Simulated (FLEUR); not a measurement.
# EuAl2Si2: cost and accuracy of the basis cutoff

Wanted: the cheapest choice of the basis cutoff that holds the magnetic results of EuAl2Si2.

Main program and level: FLEUR MaX-R8.1; PBE with U = 6.7 eV, J = 0.7 eV on Eu f; all-electron FLAPW, Dirac cores, scalar-relativistic bands.

### 1. The starting structure

The structure is trigonal, space group P-3m1 (No. 164). The conventional cell has a = 4.181 Å, b = 4.181 Å, c = 7.259 Å, α = 90.00°, β = 90.00°, γ = 120.00°. Nearest to Eu lie 6 Si at 3.07 Å. Nearest to Al lie 4 Si at 2.54 to 2.67 Å. Si has 4 Al at 2.54 to 2.67 Å and 3 Eu at 3.07 Å nearest. Farther neighbours are not listed.

Coordinates:

```
Eu Al Si
1.0
     4.18100    0.00000    0.00000
    -2.09050    3.62085    0.00000
     0.00000    0.00000    7.25900
Eu Al Si
1 2 2
Direct
  0.00000 0.00000 0.00000
  0.33333 0.66667 0.62980
  0.66667 0.33333 0.37020
  0.33333 0.66667 0.26170
  0.66667 0.33333 0.73830
```

### 2. Rung 1 (Kmax 2.16 1/bohr), start ferro +

The ladder starts at a small basis and climbs, to see from where on the results stand still.

The file n_mmp_mat seeds the f occupations with whole cubic orbitals by Hund's first rule, so that the U acts from the first pass. inpgen writes inp.xml from crystal.txt; cutoffs, mixing, functional, smearing and local orbitals are then set in the file. The k list default-1 (kpts.xml, not shown) is a Γ-centred 8×8×4 mesh; where the ranks do not divide the number of points, some are split in two of half the weight.

inp.xml reads:

```
<?xml version="1.0" encoding="UTF-8" standalone="no"?>
<fleurInput fleurInputVersion="0.39">
   <comment>
      EuAl2Si2
   </comment>
   <calculationSetup>
      <cutoffs Kmax="2.16" Gmax="6.5" GmaxXC="6.5" numbands="0"/>
      <scfLoop itmax="130" minDistance="0.0001" maxIterBroyd="15" imix="Anderson" alpha="0.05" precondParam="0.0" spinf="2.0" sdNocoIR="T"/>
      <coreElectrons ctail="T" frcor="F" kcrel="0" coretail_lmax="0"/>
      <xcFunctional name="pbe" relativisticCorrections="F"/>
      <magnetism jspins="2"/>
      <soc l_soc="F" theta="0.0" phi="0.0" spav="F"/>
      <expertModes spex="0" secvar="F"/>
      <geometryOptimization l_f="F" forcealpha="1.0" forcemix="BFGS" epsdisp="0.00001" epsforce="0.00001"/>
      <ldaU l_linMix="F" mixParam="0.05" spinf="1.0"/>
   </calculationSetup>
   <cell>
      <bzIntegration valenceElectrons="31.0" mode="hist" fermiSmearingEnergy="0.00110248">
         <kPointListSelection listName="default-1"/>
         <xi:include xmlns:xi="http://www.w3.org/2001/XInclude" href="kpts.xml"> </xi:include>
      </bzIntegration>
      <xi:include xmlns:xi="http://www.w3.org/2001/XInclude" href="sym.xml"> </xi:include>
      <bulkLattice scale="1.0">
         <bravaisMatrix>
            <row-1>    7.9009449269337022     0.0000000000000000     0.0000000000000000</row-1>
            <row-2>   -3.9504724634763000     6.8424190206186664     0.0000000000000000</row-2>
            <row-3>    0.0000000000000000     0.0000000000000000    13.7175219384713998</row-3>
         </bravaisMatrix>
      </bulkLattice>
   </cell>
   <atomSpecies>
      <species name="Europium (7.001" element="Eu" atomicNumber="63">
         <mtSphere radius="2.8" gridPoints="925" logIncrement="0.014"/>
         <atomicCutoffs lmax="10" lnonsphr="8"/>
         <electronConfig flipSpins="F">
            <coreConfig>(1s1/2) (2s1/2) (2p1/2) (2p3/2) (3s1/2) (3p1/2) (3p3/2) (4s1/2) (3d3/2) (3d5/2) (4p1/2) (4p3/2) (4d3/2) (4d5/2)</coreConfig>
            <valenceConfig>(5s1/2) (5p1/2) (5p3/2) (6s1/2) (4f5/2) (4f7/2)</valenceConfig>
            <stateOccupation state="(4f5/2)" spinUp="3.0" spinDown="0.0"/>
            <stateOccupation state="(4f7/2)" spinUp="4.0" spinDown="0.0"/>
         </electronConfig>
         <energyParameters s="6" p="6" d="5" f="4"/>
         <ldaU l="3" U="6.7" J="0.7" l_amf="F"/>
         <lo type="SCLO" l="0" n="5" eDeriv="0"/>
         <lo type="SCLO" l="1" n="5" eDeriv="0"/>
      </species>
      <species name="Aluminum (Al)" element="Al" atomicNumber="13">
         <mtSphere radius="2.34" gridPoints="773" logIncrement="0.015"/>
         <atomicCutoffs lmax="8" lnonsphr="6"/>
         <electronConfig flipSpins="F">
            <coreConfig>(1s1/2) (2s1/2) (2p1/2) (2p3/2)</coreConfig>
            <valenceConfig>(3s1/2) (3p1/2) (3p3/2)</valenceConfig>
            <stateOccupation state="(3p1/2)" spinUp="0.166667" spinDown="0.166667"/>
            <stateOccupation state="(3p3/2)" spinUp="0.333333" spinDown="0.333333"/>
         </electronConfig>
         <energyParameters s="3" p="3" d="3" f="4"/>
      </species>
      <species name="Silicon (Si)" element="Si" atomicNumber="14">
         <mtSphere radius="2.34" gridPoints="773" logIncrement="0.015"/>
         <atomicCutoffs lmax="8" lnonsphr="6"/>
         <electronConfig flipSpins="F">
            <coreConfig>(1s1/2) (2s1/2) (2p1/2) (2p3/2)</coreConfig>
            <valenceConfig>(3s1/2) (3p1/2) (3p3/2)</valenceConfig>
            <stateOccupation state="(3p1/2)" spinUp="0.333333" spinDown="0.333333"/>
            <stateOccupation state="(3p3/2)" spinUp="0.666667" spinDown="0.666667"/>
         </electronConfig>
         <energyParameters s="3" p="3" d="3" f="4"/>
      </species>
   </atomSpecies>
   <atomGroups>
      <atomGroup species="Europium (7.001">
         <relPos label="                   1">.0000000000 .0000000000 .0000000000</relPos>
         <force calculate="T" relaxXYZ="TTT"/>
      </atomGroup>
      <atomGroup species="Aluminum (Al)">
         <relPos label="                   2">1.000/3.000 -1.000/3.000 -.3702000000</relPos>
         <relPos label="                   3">-1.000/3.000 1.000/3.000 .3702000000</relPos>
         <force calculate="T" relaxXYZ="TTT"/>
      </atomGroup>
      <atomGroup species="Silicon (Si)">
         <relPos label="                   4">1.000/3.000 -1.000/3.000 .2617000000</relPos>
         <relPos label="                   5">-1.000/3.000 1.000/3.000 -.2617000000</relPos>
         <force calculate="T" relaxXYZ="TTT"/>
      </atomGroup>
   </atomGroups>
   <output dos="F" band="F" slice="F">
      <bandDOS minEnergy="-.5*Htr" maxEnergy="0.5*Htr" sigma="0.015" storeEVData="T"/>
      <plotting iplot="0" polar="F">
         <plot TwoD="T" vec1="  1.0  0.0  0.0" vec2="  0.0  1.0  0.0" vec3="  0.0  0.0  1.0" zero="  0.0  0.0  0.0" file="plot"/>
      </plotting>
      <moessbauerParams electricFieldGradient="F" isomerShift="F" coreHyperfine="F" valenceHyperfine="F"/>
   </output>
</fleurInput>
```

crystal.txt reads:

```
EuAl2Si2
&input film=F cartesian=F /
4.18099999999  0.00000000000  0.00000000000
-2.09050000000  3.62085221321  0.00000000000
0.00000000000  0.00000000000  7.25900000000
1.8897261246
1.0 1.0 1.0

5
63 0.00000000000  0.00000000000  0.00000000000 : 7.001
13 0.33333333333  0.66666666667  0.62980000000
13 0.66666666667  0.33333333333  0.37020000000
14 0.33333333333  0.66666666667  0.26170000000
14 0.66666666667  0.33333333333  0.73830000000

&kpt div1=8 div2=8 div3=4 gamma=T /
```

Started as:

```console
> OMP_NUM_THREADS=1 inpgen -f crystal.txt > inpgen.log  # inp.xml is then edited as shown
> OMP_NUM_THREADS=1 mpirun -n 4 fleur_MPI > fleur.log
```

What it wrote:

```text
Welcome to FLEUR        (www.flapw.de)
      MaX-Release 8.1          (www.max-centre.eu)

 ========== k-point set info ==========
 Selected k-point list: default-1
 k-point list type: mesh
 0 x 0 x 0
 Number of k points: 36

 ------------Calculation Setup---------------------------
 Number of MPI-tasks      :            4
 Number of PE/node        :            4
 Number of OMP-threads    :            1
 k-points in parallel     :            4
 pe's per k-point         :            1
 No of k-point loops      :            9
 Eigenvalue solver        :       lapack
 Number of basis functions:          165
 Approximate size of matrices (H+S) per k-point:         0.000 GB
 --------------------------------------------------------
 Iteration:     1   Distance:      28.96739168 me/bohr^3
 Iteration:     2   Distance:       7.93055951 me/bohr^3
 Iteration:     3   Distance:       6.59424048 me/bohr^3
 Iteration:     4   Distance:       4.10387134 me/bohr^3
 Iteration:     5   Distance:       2.67183532 me/bohr^3
 Iteration:     6   Distance:       1.18221487 me/bohr^3
 Iteration:     7   Distance:       0.54386151 me/bohr^3
 Iteration:     8   Distance:       0.40058567 me/bohr^3
 Iteration:     9   Distance:       0.18333653 me/bohr^3
 Iteration:    10   Distance:       0.05005888 me/bohr^3
 Iteration:    11   Distance:       0.04993315 me/bohr^3
 Iteration:    12   Distance:       0.00973505 me/bohr^3
 Iteration:    13   Distance:       0.00914836 me/bohr^3
 Iteration:    14   Distance:       0.00225498 me/bohr^3
 Iteration:    15   Distance:       0.00132677 me/bohr^3
 Iteration:    16   Distance:       0.00125969 me/bohr^3
 Iteration:    17   Distance:       0.00105292 me/bohr^3
 Iteration:    18   Distance:       0.00036385 me/bohr^3
 Iteration:    19   Distance:       0.00020522 me/bohr^3
 Iteration:    20   Distance:       0.00007566 me/bohr^3

 ********************************************************************
 Run finished successfully
 Stop message:
   all done
 ********************************************************************

--- out.xml (last complete iteration) ---
<iteration numberForCurrentRun="   20" overallNumber="   20">
         [... left out ...]
         <bandgap value="0.0135122387" units="eV"/>
         <sumValenceSingleParticleEnergies value="-4.0170477620" units="Htr"/>
         <FermiEnergy value="0.1993191507" units="Htr"/>
         <valenceDensity>
            <mtCharges spin="1">
               <mtCharge atomType="1" total="10.9277231" s="1.0559847" p="2.9356202" d="0.2612513" f="6.6711136"/>
               <mtCharge atomType="2" total="0.7039262" s="0.3221211" p="0.3278700" d="0.0467503" f="0.0055127"/>
               <mtCharge atomType="3" total="1.2736621" s="0.5340569" p="0.7085742" d="0.0249050" f="0.0036151"/>
            </mtCharges>
            <mtCharges spin="2">
               <mtCharge atomType="1" total="4.1413145" s="1.0426292" p="2.9084748" d="0.1729739" f="0.0155467"/>
               <mtCharge atomType="2" total="0.7165937" s="0.3263173" p="0.3386974" d="0.0462436" f="0.0043049"/>
               <mtCharge atomType="3" total="1.2905345" s="0.5429932" p="0.7220709" d="0.0232054" f="0.0017412"/>
            </mtCharges>
            <spinDependentCharge spin="1" total="19.0572984" interstitial="4.1743988" mtSpheres="14.8828997"/>
            <spinDependentCharge spin="2" total="11.9427016" interstitial="3.7871307" mtSpheres="8.1555709"/>
            <totalCharge value="31.0000000000"/>
         </valenceDensity>
         [... left out ...]
         <magneticMomentsInMTSpheres units="muBohr">
            <globalMagMoment atomType="1" vec="0.00000   0.00000   6.78641"/>
            <localMagMoment atomType="1" vec="0.00000   0.00000   6.78641"/>
            <globalMagMoment atomType="2" vec="0.00000   0.00000  -0.01267"/>
            <localMagMoment atomType="2" vec="0.00000   0.00000  -0.01267"/>
            <globalMagMoment atomType="3" vec="0.00000   0.00000  -0.01687"/>
            <localMagMoment atomType="3" vec="0.00000   0.00000  -0.01687"/>
         </magneticMomentsInMTSpheres>
         [... left out ...]
         <totalEnergy value="   -11917.9390075109" units="Htr">
            <sumOfEigenvalues value="    -7262.8796832731">
               <coreElectrons value="-7258.8626355111"/>
               <valenceElectrons value="-4.0170477620"/>
            </sumOfEigenvalues>
            <densityCoulombPotentialIntegral value="-19711.5474574842"/>
            <densityEffectivePotentialIntegral value="-20131.8162948314"/>
            <chargeDenXCDenIntegral value="-322.5179137232"/>
            <FockExchangeEnergyValence value="0.0000000000"/>
            <FockExchangeEnergyCore value="0.0000000000"/>
         [... left out ...]
            <dftUCorrection value="-0.7009289525"/>
            <tkbTimesEntropy value="0.0001334147"/>
            <freeEnergy value="-11917.9391409256"/>
            <extrapolationTo0K value="-11917.9390742182"/>
         </totalEnergy>
         [... left out ...]
         <ldaUDensityMatrixConvergence>
            <distance spin="1" distance="0.000001"/>
            <distance spin="2" distance="0.000000"/>
         </ldaUDensityMatrixConvergence>
         <densityConvergence units="me/bohr^3">
            <chargeDensity spin="1" distance="0.0000628431"/>
            <chargeDensity spin="2" distance="0.0000360567"/>
            <overallChargeDensity distance="0.0000756608"/>
            <spinDensity distance="0.0000690951"/>
         </densityConvergence>
      </iteration>
```

It took 12 s on 4 MPI ranks of Arm Neoverse V2, shared host; peak memory 0.33 GiB; 49 s of CPU time.

Spin moment in the muffin-tin sphere by atom:

```csv
atom,spin moment in the muffin-tin sphere (μB)
Eu1,6.79
Al2,-0.01
Al3,-0.01
Si4,-0.02
Si5,-0.02
```

This step gave:

```
free energy                                                       : -324303.6452 eV
program's band gap on this mesh (in a metal only a level spacing) : 0.01351 eV
magnetization                                                     : 7.115 μB
final state                                                       : ferromagnetic
```

After 20 cycles the largest moment stands at 6.79 μB.

### 3. Rung 2 (Kmax 2.7 1/bohr), start ferro +

inp.xml: that of step 2 with these lines changed.

```diff
@@ -6,3 +6,3 @@
    <calculationSetup>
-      <cutoffs Kmax="2.16" Gmax="6.5" GmaxXC="6.5" numbands="0"/>
+      <cutoffs Kmax="2.7" Gmax="8.1" GmaxXC="8.1" numbands="0"/>
       <scfLoop itmax="130" minDistance="0.0001" maxIterBroyd="15" imix="Anderson" alpha="0.05" precondParam="0.0" spinf="2.0" sdNocoIR="T"/>
```

crystal.txt is that of step 2.

What it wrote:

```text
[banner, memory and clock lines left out]
Welcome to FLEUR        (www.flapw.de)
      MaX-Release 8.1          (www.max-centre.eu)

 ========== k-point set info ==========
 Selected k-point list: default-1
 k-point list type: mesh
 0 x 0 x 0
 Number of k points: 36

 [... set-up left out ...]
 Iteration:     1   Distance:       7.97696690 me/bohr^3
 Iteration:     2   Distance:       6.38505140 me/bohr^3
 Iteration:     3   Distance:       4.50896939 me/bohr^3
 Iteration:     4   Distance:       3.27867346 me/bohr^3
 Iteration:     5   Distance:       1.80535217 me/bohr^3
 Iteration:     6   Distance:       1.26590045 me/bohr^3
 Iteration:     7   Distance:       0.40835379 me/bohr^3
 Iteration:     8   Distance:       0.36015272 me/bohr^3
[... lines left out ...]
 Iteration:    15   Distance:       0.00162417 me/bohr^3
 Iteration:    16   Distance:       0.00150189 me/bohr^3
 Iteration:    17   Distance:       0.00090161 me/bohr^3
 Iteration:    18   Distance:       0.00037769 me/bohr^3
 Iteration:    19   Distance:       0.00018781 me/bohr^3
 Iteration:    20   Distance:       0.00009355 me/bohr^3

 ********************************************************************
 Run finished successfully
 Stop message:
   all done
 ********************************************************************

--- out.xml (last complete iteration) ---
<iteration numberForCurrentRun="   20" overallNumber="   20">
         [... left out ...]
         <bandgap value="0.0362991263" units="eV"/>
         <sumValenceSingleParticleEnergies value="-2.9510474419" units="Htr"/>
         <FermiEnergy value="0.2153977508" units="Htr"/>
         [... left out ...]
         <magneticMomentsInMTSpheres units="muBohr">
            <globalMagMoment atomType="1" vec="0.00000   0.00000   6.93339"/>
            <globalMagMoment atomType="2" vec="0.00000   0.00000  -0.00997"/>
            <globalMagMoment atomType="3" vec="0.00000   0.00000  -0.02668"/>
         </magneticMomentsInMTSpheres>
         [... left out ...]
         <totalEnergy value="   -11918.2153764361" units="Htr">
            <sumOfEigenvalues value="    -7255.1912115937">
               <coreElectrons value="-7252.2401641518"/>
               <valenceElectrons value="-2.9510474419"/>
            </sumOfEigenvalues>
         [... left out ...]
            <freeEnergy value="-11918.2155037962"/>
            <extrapolationTo0K value="-11918.2154401162"/>
         </totalEnergy>
         [... left out ...]
         <ldaUDensityMatrixConvergence>
            <distance spin="1" distance="0.000000"/>
            <distance spin="2" distance="0.000000"/>
         </ldaUDensityMatrixConvergence>
         <densityConvergence units="me/bohr^3">
            <chargeDensity spin="1" distance="0.0000662273"/>
            <chargeDensity spin="2" distance="0.0000587501"/>
            <overallChargeDensity distance="0.0000935453"/>
            <spinDensity distance="0.0000832138"/>
         </densityConvergence>
      </iteration>
```

Wall time 18 s (4 MPI ranks); peak memory 0.31 GiB; 73 s of CPU time.

Spin moment in the muffin-tin sphere by atom:

```csv
atom,spin moment in the muffin-tin sphere (μB)
Eu1,6.93
Al2,-0.01
Al3,-0.01
Si4,-0.03
Si5,-0.03
```

This step gave:

```
free energy                                                       : -324311.1654 eV
program's band gap on this mesh (in a metal only a level spacing) : 0.03630 eV
magnetization                                                     : 7.038 μB
final state                                                       : ferromagnetic
```

The largest moment moves by +0.15 μB from rung 1, at 1.5 times its CPU time.

### 4. Rung 3 (Kmax 3.24 1/bohr), start ferro +

inp.xml: that of step 3 with these lines changed.

```diff
@@ -6,3 +6,3 @@
    <calculationSetup>
-      <cutoffs Kmax="2.7" Gmax="8.1" GmaxXC="8.1" numbands="0"/>
+      <cutoffs Kmax="3.24" Gmax="9.7" GmaxXC="9.7" numbands="0"/>
       <scfLoop itmax="130" minDistance="0.0001" maxIterBroyd="15" imix="Anderson" alpha="0.05" precondParam="0.0" spinf="2.0" sdNocoIR="T"/>
```

crystal.txt is that of step 3.

What it wrote:

```text
[banner, memory and clock lines left out]
Welcome to FLEUR        (www.flapw.de)
      MaX-Release 8.1          (www.max-centre.eu)

 ========== k-point set info ==========
 Selected k-point list: default-1
 k-point list type: mesh
 0 x 0 x 0
 Number of k points: 36

 [... set-up left out ...]
 Iteration:     1   Distance:       6.94700362 me/bohr^3
 Iteration:     2   Distance:       5.93902434 me/bohr^3
 Iteration:     3   Distance:       4.31271490 me/bohr^3
 Iteration:     4   Distance:       2.96871319 me/bohr^3
 Iteration:     5   Distance:       1.54576381 me/bohr^3
[...]
[... left out ...]
            <freeEnergy value="-11918.2447784364"/>
            <extrapolationTo0K value="-11918.2447119522"/>
         </totalEnergy>
         [... left out ...]
         <ldaUDensityMatrixConvergence>
            <distance spin="1" distance="0.000001"/>
            <distance spin="2" distance="0.000000"/>
         </ldaUDensityMatrixConvergence>
         <densityConvergence units="me/bohr^3">
            <chargeDensity spin="1" distance="0.0000638191"/>
            <chargeDensity spin="2" distance="0.0000443677"/>
            <overallChargeDensity distance="0.0000852687"/>
            <spinDensity distance="0.0000693684"/>
         </densityConvergence>
      </iteration>
```

Run time: 32 s. Hardware: 4 MPI ranks; peak memory 0.33 GiB.

Read from the output:

| Property | Result |
| --- | --- |
| free energy | -324311.9620 eV |
| program's band gap on this mesh (in a metal only a level spacing) | 0.01411 eV |
| magnetization | 7.029 μB |
| final state | ferromagnetic |
| largest moment | 6.940 μB |

The largest moment moves by +0.01 μB from rung 2, at 1.8 times its CPU time.

### 5. Rung 4 (Kmax 3.78 1/bohr), start ferro +

inp.xml: that of step 4 with these lines changed.

```diff
@@ -6,3 +6,3 @@
    <calculationSetup>
-      <cutoffs Kmax="3.24" Gmax="9.7" GmaxXC="9.7" numbands="0"/>
+      <cutoffs Kmax="3.78" Gmax="11.3" GmaxXC="11.3" numbands="0"/>
       <scfLoop itmax="130" minDistance="0.0001" maxIterBroyd="15" imix="Anderson" alpha="0.05" precondParam="0.0" spinf="2.0" sdNocoIR="T"/>
```

crystal.txt is that of step 4.

What it wrote:

```text
[banner, memory and clock lines left out]
Welcome to FLEUR        (www.flapw.de)
      MaX-Release 8.1          (www.max-centre.eu)

 ========== k-point set info ==========
 Selected k-point list: default-1
 k-point list type: mesh
 0 x 0 x 0
 Number of k points: 36

 [... set-up left out ...]
 Iteration:     1   Distance:       6.78377481 me/bohr^3
 Iteration:     2   Distance:       5.86512491 me/bohr^3
 Iteration:     3   Distance:       4.28908171 me/bohr^3
 Iteration:     4   Distance:       2.89287975 me/bohr^3
 Iteration:     5   Distance:       1.51556579 me/bohr^3
[...]
[... left out ...]
            <freeEnergy value="-11918.2479032109"/>
            <extrapolationTo0K value="-11918.2478359149"/>
         </totalEnergy>
         [... left out ...]
         <ldaUDensityMatrixConvergence>
            <distance spin="1" distance="0.000001"/>
            <distance spin="2" distance="0.000000"/>
         </ldaUDensityMatrixConvergence>
         <densityConvergence units="me/bohr^3">
            <chargeDensity spin="1" distance="0.0000800582"/>
            <chargeDensity spin="2" distance="0.0000478469"/>
            <overallChargeDensity distance="0.0000987547"/>
            <spinDensity distance="0.0000874346"/>
         </densityConvergence>
      </iteration>
```

It took 65 s on 4 MPI ranks; peak memory 0.36 GiB; 4.3 min of CPU time.

Read from the output:

```yaml
free_energy: -324312.0471 eV
program_s_band_gap_on_this_mesh_in_a_metal_only_a_level_spacing: 0.006133 eV
magnetization: 7.026 μB
final_state: ferromagnetic
largest_moment: 6.938 μB
```

The largest moment is that of rung 3, at 2.0 times its CPU time.

[end of part 1 of 2]

[Logs and program files are shortened in this print: banners, set-up blocks, solver, clock and traceback lines can be left out without a mark of their own.]

[Logs are printed without paths, hosts, clocks, repeated set-up lines and the standing remarks that a program may print on its own settings, such as how far it seeks lower states.]

[Hosts, paths, dates, database ids (printed as entryN), source tags and the programs' standing remarks are cut or masked in the printed files.]

[Where a cell is said to come from a database of computed structures, the database is the Materials Project.]
